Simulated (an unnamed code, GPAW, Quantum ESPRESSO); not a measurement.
# Simulated XPS, UPS and emission spectra of TiS2, part 9 of 9

What would valence photoemission of TiS2 look like, and what sets its shape?

unnamed code, Quantum ESPRESSO 7.5 and GPAW 26.7.0; DFT, PBEsol, plane-wave PAW, default files, scalar-relativistic (the session's first sound run).

So far. Step 5 (The same cell in Quantum ESPRESSO): The run ends at a pressure of -3.04 GPa, with forces up to 0.27 eV/Å. Step 8 (Quantum ESPRESSO: bands): Of the bands kept, 6 cross the Fermi level on this path.

## 10. GPAW with atomic orbitals (continued)

Level of this step: DFT, PBEsol, PAW datasets of GPAW, numerical atomic orbitals (LCAO), scalar-relativistic (GPAW).

The electronic bands at the labelled points (eV, zero at the Fermi level; # counts the bands kept):

```csv
point,#21,#22,#23,#24,#25,#26,#27,#28
Γ,0.06,0.06,0.07,0.07,0.41,0.42,0.42,0.43
halfway,-1.20,-1.19,-0.99,-0.79,0.35,0.39,0.45,1.44
M,-1.62,-1.48,-1.42,-1.37,0.02,0.06,0.15,1.44
halfway,-2.28,-2.14,-1.99,-1.85,0.66,0.71,0.80,1.52
K,-2.38,-2.38,-2.30,-2.29,1.07,1.07,1.08,1.52
halfway,-2.01,-1.14,-1.06,-0.94,0.72,0.76,0.80,1.25
Γ,0.06,0.06,0.07,0.07,0.41,0.42,0.42,0.43
halfway,0.06,0.06,0.07,0.07,0.41,0.42,0.43,0.43
A,0.06,0.06,0.07,0.07,0.41,0.42,0.43,0.43
halfway,-1.20,-1.19,-1.00,-0.78,0.35,0.38,0.45,1.44
L,-1.61,-1.48,-1.42,-1.37,0.01,0.07,0.15,1.44
halfway,-2.28,-2.13,-2.01,-1.84,0.66,0.72,0.79,1.52
H,-2.38,-2.38,-2.29,-2.29,1.07,1.07,1.08,1.52
halfway,-2.01,-1.16,-1.02,-0.95,0.72,0.75,0.81,1.24
A,0.06,0.06,0.07,0.07,0.41,0.42,0.43,0.43
jump to L,-1.61,-1.48,-1.42,-1.37,0.01,0.07,0.15,1.44
halfway,-1.62,-1.48,-1.42,-1.37,0.02,0.07,0.15,1.44
M,-1.62,-1.48,-1.42,-1.37,0.02,0.06,0.15,1.44
jump to H,-2.38,-2.38,-2.29,-2.29,1.07,1.07,1.08,1.52
halfway,-2.38,-2.38,-2.29,-2.29,1.07,1.07,1.08,1.52
K,-2.38,-2.38,-2.30,-2.29,1.07,1.07,1.08,1.52
```

The DOS has structure finer than the step of the table below, so its rows give means over 0.5 eV, whole bins alone (the curve runs from -14.8 to 6.1 eV). Peaks (eV: height): -11.90: 22.3, -4.10: 13.3, -2.80: 24.2, -1.60: 9.78, 0.70: 9.88, 1.50: 22.5, 3.50: 11.9.

Table of DOS by E, zero at the Fermi level; means over each step:

E (eV), DOS (states/eV/cell) and a bar:
```
    -14.5        0.0 
    -14.0        0.0 
    -13.5        1.2 ##
    -13.0        2.3 ####
    -12.5        4.3 ########
    -12.0       15.5 ############################
    -11.5        0.8 #
    -11.0        0.0 
    -10.5        0.0 
    -10.0        0.0 
     -9.5        0.0 
     -9.0        0.0 
     -8.5        0.0 
     -8.0        0.0 
     -7.5        0.0 
     -7.0        0.0 
     -6.5        0.0 
     -6.0        0.0 
     -5.5        0.3 #
     -5.0        3.2 ######
     -4.5        6.8 ############
     -4.0       10.7 ###################
     -3.5        4.8 #########
     -3.0       12.6 #######################
     -2.5       11.4 #####################
     -2.0        7.1 #############
     -1.5        8.2 ###############
     -1.0        4.9 #########
     -0.5        1.7 ###
      0.0        1.6 ###
      0.5        7.2 #############
      1.0        5.7 ##########
      1.5       16.5 ##############################
      2.0        5.2 #########
      2.5        0.3 
      3.0        8.5 ###############
      3.5       10.6 ###################
      4.0        4.6 ########
      4.5        0.0 
      5.0        0.0
```

## 11. One cell, several programs

Each program ran the same cell and functional with its own potentials and basis. Levels are from each run's zero of energy. The LCAO run uses a double-zeta polarised basis, which isn't converged: its levels can miss those of plane waves by tenths of an eV or more, filled ones included.

```csv
quantity,unnamed code,QE,GPAW,GPAW LCAO
```

## 12. Outcome

- least gap on the mesh and the path: under 0.05 eV or none
- strongest listed peak within 13 eV of the zero, at 1486.7 eV: 11.9 eV binding, mostly S 3s
- strongest listed peak within 13 eV of the zero, at 21.2 eV: 2.7 eV binding, mostly Ti 3d
- Ti 3d centre of the filled part: -3.67 eV (2.7 states an atom)
- PBEsol (31 s on 4 threads): no clear gap, highest Al Kα peak within 13 eV at 11.9 eV (S 3s)
- +U (28 s on 4 threads): gap 0.55 eV, highest Al Kα peak within 13 eV at 12.0 eV (S 3s)
- LDA (24 s on 4 threads): no clear gap, highest Al Kα peak within 13 eV at 11.9 eV (S 3s)
- qe: no clear gap, highest Al Kα peak within 13 eV at 11.9 eV (S 3s)

**Reading.** TiS2 is without a gap at the base level, and its valence spectrum changes with photon energy as the shells' cross sections do. At 21.2 eV the valence spectrum has its highest listed peaks within 10.4 eV at 1.5 eV (S 3p), 2.7 eV (Ti 3d) and 4.0 eV (S 3p). At 1486.7 eV the valence spectrum has its highest listed peaks within 13 eV at 2.7 eV (S 3p), 4.0 eV (S 3p) and 11.9 eV (S 3s). The shell named is the one with most of the intensity, cross sections included, not always the one with most states there. In the main run, from 1486.7 eV towards hard X-rays the S 3s share grows by 23 points, as its cross section falls more slowly with photon energy than those of the shells it gains on. At 21.2 eV the area is led by S 3p (63 %), at 5950 eV by S 3s (82 %), a shell that the model's window at 21.2 eV leaves out. Kohn–Sham levels aren't quasiparticle energies, so peak positions are approximate. Each run has its own recipe for the spectra (widths, photon energies, in some runs the light), so peak heights and places can differ between runs for that reason too. The run has no spin polarisation and ends without a clear gap; a semilocal functional can close a small gap by letting bands overlap. The structure comes from a computed Materials Project entry, not from a measurement.

Measured cost of this study's runs, whether or not they are used above (TiS2, 9 atoms), on shared hosts:

| program | run | level | k-mesh | cutoff | dense mesh | hardware | wall time |
| --- | --- | --- | --- | --- | --- | --- | --- |
| unnamed code | SCF, bands and DOS | PBEsol | 12×12×2 | 420 eV | 18×18×4 | 4 threads of Intel Xeon Platinum 8488C (Sapphire Rapids) | 31 s |

Each time is that of one step. Some steps read the files of earlier runs, which need not all be listed here.

[Logs are printed without paths, hosts, clocks, repeated set-up lines and the standing remarks that a program may print on its own settings, such as how far it seeks lower states.]

[Hosts, paths, dates, database ids (printed as entryN), source tags and the programs' standing remarks are cut or masked in the printed files.]

[Maps of the electrostatic potential energy from the unnamed code leave out the sawtooth potential of an applied field or a dipole correction, so their vacuum need not be flat; work functions include it.]

[Peak lists hold at most the 14 tallest peaks of each spectrum; further lines can be left out.]
